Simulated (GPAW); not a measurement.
# Bands by layer and vacuum level of monolayer T-CdI2

Aim: the bands that angle-resolved photoemission would see on monolayer T-CdI2, and the vacuum level. Spin–orbit coupling is left out of the bands unless a step names it.

Main program and level: GPAW 26.7.0; DFT, PBEsol, PAW datasets of GPAW, plane waves, scalar-relativistic.

## 1. The starting structure

It takes space group R-3m (No. 166, trigonal). Conventional cell: a = 4.332 Å, b = 4.332 Å, c = 66.086 Å, α = 90.00°, β = 90.00°, γ = 120.00°. Nearest to I lie 3 Cd at 3.04 Å. Nearest to Cd lie 6 I at 3.04 Å. Cd has 6 I at 3.04 Å nearest. Farther neighbours and most contacts between anions are not listed.

Structure file:

```cif
data_structure
_symmetry_space_group_name_H-M 'P 1'
_symmetry_Int_Tables_number 1
_cell_length_a 22.1703
_cell_length_b 22.1703
_cell_length_c 22.1703
_cell_angle_alpha 11.214
_cell_angle_beta 11.214
_cell_angle_gamma 11.214
_cell_volume 358.05
loop_
_atom_site_label
_atom_site_type_symbol
_atom_site_fract_x
_atom_site_fract_y
_atom_site_fract_z
_atom_site_occupancy
I1 I 0.24836 0.24836 0.24836 1
I2 I 0.75164 0.75164 0.75164 1
I3 I 0.13727 0.13727 0.13727 1
I4 I 0.86273 0.86273 0.86273 1
I5 I 0.35948 0.35948 0.35948 1
I6 I 0.64052 0.64052 0.64052 1
Cd7 Cd 0.44445 0.44445 0.44445 1
Cd8 Cd 0.00000 0.00000 0.00000 1
Cd9 Cd 0.55555 0.55555 0.55555 1
```

## 2. The crystal that the slab is cut from

The crystal itself, as given and without relaxation, is the reference for what the surface changes.

The input, run.py:

```python
import json
import numpy as np
from ase import Atoms
from ase.parallel import paropen
from gpaw import GPAW, PW, FermiDirac, Mixer, MixerDif, setup_paths

setup_paths.insert(0, '.')
atoms = Atoms(['I', 'I', 'I', 'I', 'I', 'I', 'Cd', 'Cd', 'Cd'],
              cell=[[2.166126, 1.250613, 22.028742], [-2.166126, 1.250613, 22.028742], [0.0, -2.501227, 22.028742]],
              scaled_positions=[[0.248362, 0.248362, 0.248362], [0.751638, 0.751638, 0.751638], [0.137266, 0.137266, 0.137266], [0.862734, 0.862734, 0.862734], [0.359482, 0.359482, 0.359482], [0.640518, 0.640518, 0.640518], [0.44445, 0.44445, 0.44445], [0.0, 0.0, 0.0], [0.55555, 0.55555, 0.55555]],
              pbc=(True, True, True))
params = dict(mode=PW(420),
              xc='PBEsol',
              kpts={'size': (6, 6, 6), 'gamma': True},
              occupations=FermiDirac(0.02),
              nbands=-4,
              maxiter=200,
              txt='gs.txt')
atoms.calc = calc = GPAW(**params)
atoms.get_potential_energy()
ef = calc.get_fermi_level()
nk, ns = len(calc.get_ibz_k_points()), calc.get_number_of_spins()
out = dict(free=atoms.get_potential_energy(force_consistent=True), ef=ef, nel=calc.get_number_of_electrons(), cell=atoms.cell[:], frac=atoms.get_scaled_positions(wrap=False),
           eig=[[calc.get_eigenvalues(k, s) for k in range(nk)] for s in range(ns)], forces=atoms.get_forces(apply_constraint=False))
with paropen('out.json', 'w') as f:
    json.dump(out, f, default=lambda a: a.tolist())
```

Run with:

```
$ gpaw-setup -f PBEsol I > setup.log
$ gpaw-setup -f PBEsol Cd > setup.log
$ OMP_NUM_THREADS=1 mpirun -n 4 gpaw python run.py > run.log
```

Numbers of over 12 decimals in the logs are rounded to 6 here.

Output:

```text
__  _  _
 | _ |_)|_||  |
 |__||  | ||/\| - 26.7.0

units:  Angstrom and eV
cores:  4
OpenMP: True

Versions:

Paths:

Git-hashes:

OMP_NUM_THREADS: 1

Environment variables:
  GPAW_CPUPY:          False
  GPAW_DEBUG:          False
  GPAW_MPI_BACKEND:    cgpaw
  GPAW_MPI_OPTIONS:    None
  GPAW_NO_C_EXTENSION: False
  GPAW_NO_GPU_MPI:     False
  GPAW_TRACE:          False
  GPAW_USE_GPUS:       False

Input parameters:
  mode=PW(ecut=420.0),
  kpts=MonkhorstPack(size=(6, 6, 6), gamma=True),
  maxiter=200,
  nbands=-4,
  occupations=Occupations(name='fermi-dirac', width=0.02, fixmagmom=False),
  xc=XC(name='PBEsol')

Diagonalizing LCAO Hamiltonian
Converting LCAO to pw mode

       I

       I

       I

       Cd

       Cd

       I

       I

       I

       Cd

Atoms  # Å, Bohr magnetons
|   | symbol |         x |         y |         z |    initial magnetic moments |
|---|--------|-----------|-----------|-----------|-----------------------------|
| 0 |      I |  0.000000 | -0.000000 | 16.413307 | ( 0.0000,  0.0000,  0.0000) |
| 1 |      I |  0.000000 | -0.000001 | 49.672919 | ( 0.0000,  0.0000,  0.0000) |
| 2 |      I |  0.000000 | -0.000000 |  9.071392 | ( 0.0000,  0.0000,  0.0000) |
| 3 |      I | -0.000000 | -0.000001 | 57.014834 | ( 0.0000,  0.0000,  0.0000) |
| 4 |      I |  0.000000 | -0.000000 | 23.756809 | ( 0.0000,  0.0000,  0.0000) |
| 5 |      I | -0.000000 | -0.000001 | 42.329417 | ( 0.0000,  0.0000,  0.0000) |
| 6 |     Cd | -0.000000 | -0.000000 | 29.372023 | ( 0.0000,  0.0000,  0.0000) |
| 7 |     Cd |  0.000000 |  0.000000 |  0.000000 | ( 0.0000,  0.0000,  0.0000) |
| 8 |     Cd | -0.000000 | -0.000001 | 36.714203 | ( 0.0000,  0.0000,  0.0000) |

Unit cell  # Å
| periodic |         x |         y |         z |   lengths |    angles |
|----------|-----------|-----------|-----------|-----------|-----------|
|      yes |  2.166126 |  1.250613 | 22.028742 | 22.170287 | 11.213945 |
|      yes | -2.166126 |  1.250613 | 22.028742 | 22.170287 | 11.213945 |
|      yes |  0.000000 | -2.501227 | 22.028742 | 22.170287 | 11.213945 |

Number of symmetries: 4
Symmetry operations  # r_c * U_cc + t_c -> r_c
|   | kind |            matrix            |
|---|------|------------------------------|
| 0 |  E   |  1, 0, 0,  0, 1, 0,  0, 0, 1 |
| 1 |  σ   |  0, 1, 0,  1, 0, 0,  0, 0, 1 |
| 2 |  C2  |  0,-1, 0, -1, 0, 0,  0, 0,-1 |
| 3 |  i   | -1, 0, 0,  0,-1, 0,  0, 0,-1 |

BZ-sampling:
  Number of BZ points: 216
  Number of IBZ points: 68

  Monkhorst-Pack size: [6, 6, 6]
  Monkhorst-Pack shift: [0.083333, 0.083333, 0.083333]

K-points  # in reciprocal-cell coordinates
|     |                                coordinates |     weight |
|-----|--------------------------------------------|------------|
|   0 | (  0.00000000,   0.00000000,   0.00000000) | 0.00462963 |
|   1 | (  0.00000000,   0.00000000,   0.16666667) | 0.00925926 |
|   2 | (  0.00000000,   0.00000000,   0.33333333) | 0.00925926 |
[...]
|   9 | (  0.16666667,   0.00000000,  -0.16666667) | 0.01851852 |
| ... |                                            |            |
|  67 | (  0.50000000,   0.50000000,   0.50000000) | 0.00462963 |

Plane wave coefficients: 7051
Cutoff: 420.0 eV

Spin-components: 1 (collinear spins)
Bands:           43
Projectors:      48
Spin-degeneracy: 2
Datatype:        complex128

  Storage: CPU
  Wave functions: 329_873_984 bytes (82_468_496 per core)
  Projectors: 222_473_152 bytes (55_618_288 per core)

Parallelization:
  kpt:    4
  domain: 1
  band:   1

Density:
  Valence electrons: 78.0
  Components: 1
  Grid points: [105 105 105]
  Charge: 0.0  # |e|

Potential:
  Grid points: [105 105 105]

species:
  I:
    name:    Iodine
    Z:       53.0
    valence: 7
    core:    46
    charge:  0.0  # [|e|]
    compensation charges:
      type: gauss
      rc: 0.37  # [Å]
      lmax: 2
    cutoffs:
      filter: 2.06  # [Å]
      core: 2.90  # [Å]
    projectors
    | kind |    occ | energy [eV] | rcut [Å] |
    |------|--------|-------------|----------|
    |   5s |  2.000 |     -17.423 |    1.164 |
    |   5p |  5.000 |      -7.100 |    1.164 |
    |    s |        |       9.788 |    1.164 |
    |    p |        |      20.112 |    1.164 |
    |    d |        |       0.000 |    1.164 |

    Using partial waves for I as LCAO basis

  Cd:
    name:    Cadmium
    Z:       48.0
    valence: 12
    core:    36
    charge:  0.0  # [|e|]
    compensation charges:
      type: gauss
      rc: 0.38  # [Å]
      lmax: 2
    cutoffs:
      filter: 2.12  # [Å]
      core: 2.62  # [Å]
    projectors
    | kind |    occ | energy [eV] | rcut [Å] |
    |------|--------|-------------|----------|
    |   5s |  2.000 |      -5.696 |    1.191 |
    |   5p |  0.000 |      -1.145 |    1.228 |
    |   4d | 10.000 |     -11.735 |    1.164 |
    |    s |        |      21.516 |    1.191 |
    |    p |        |      26.066 |    1.228 |
    |    d |        |      15.476 |    1.164 |

    Using partial waves for Cd as LCAO basis

Reference energy: -1617066.932748  # eV

eigensolver:
  PPCG
  Converge bands: occupied
  niter=2

density mixing:
  MSR1-Mixer
  Pratt-step length: 0.05
  Maximum mixing coefficient: 0.75
  Old densities: 10
  SVD Regularization: 0.005
  Good broyden scale: 1.0
  Trust region scale: 1.0
  Backstep threshold: 4.0
  History deletion threshold: 6.0
  Fourier metric: weight=20.0, sigma=0.015

occupation numbers:
  Fermi-Dirac:
    width: 0.0200  # eV

poisson solver:
  ecut: 3360.0  # eV

xc functional:
  name: PBEsol with 2 nearest neighbor stencil

Initialization done in: 51.736 s

convergence criteria:
- Maximum [total energy] change in last 3 cyles: 0.0005 eV / valence electron
- Maximum integral of absolute [dens]ity change: 0.0001 electrons / valence electron
- Maximum integral of absolute [eigenst]ate change: 4e-08 eV^2 / valence electron
maximum number of iterations: 200

SCF iterations
|iter     |     time |      energy | eigst |  dens |
|---------|----------|-------------|-------|-------|
|iter:   1|       0s |  -20.199750 | -0.87 |       |
|iter:   2|     131s |  -19.958605 | -2.30 | -1.31 |
|iter:   3|     261s |  -19.313230 | -1.51 | -1.37 |
|iter:   4|     391s |  -19.265413 | -2.30 | -1.71 |
|iter:   5|     521s |  -19.268929 | -3.48 | -2.44 |
```

Wall time 12 min (4 MPI ranks of Arm Neoverse V2, shared host).

The run was cut off at its time limit.

(Continued in part 2 of 4.)

[Logs are printed without paths, hosts, clocks, repeated set-up lines and the standing remarks that a program may print on its own settings, such as how far it seeks lower states.]

[Hosts, paths, dates, database ids (printed as entryN), source tags and the programs' standing remarks are cut or masked in the printed files.]

[Maps of the electrostatic potential energy from the unnamed code leave out the sawtooth potential of an applied field or a dipole correction, so their vacuum need not be flat; work functions include it.]
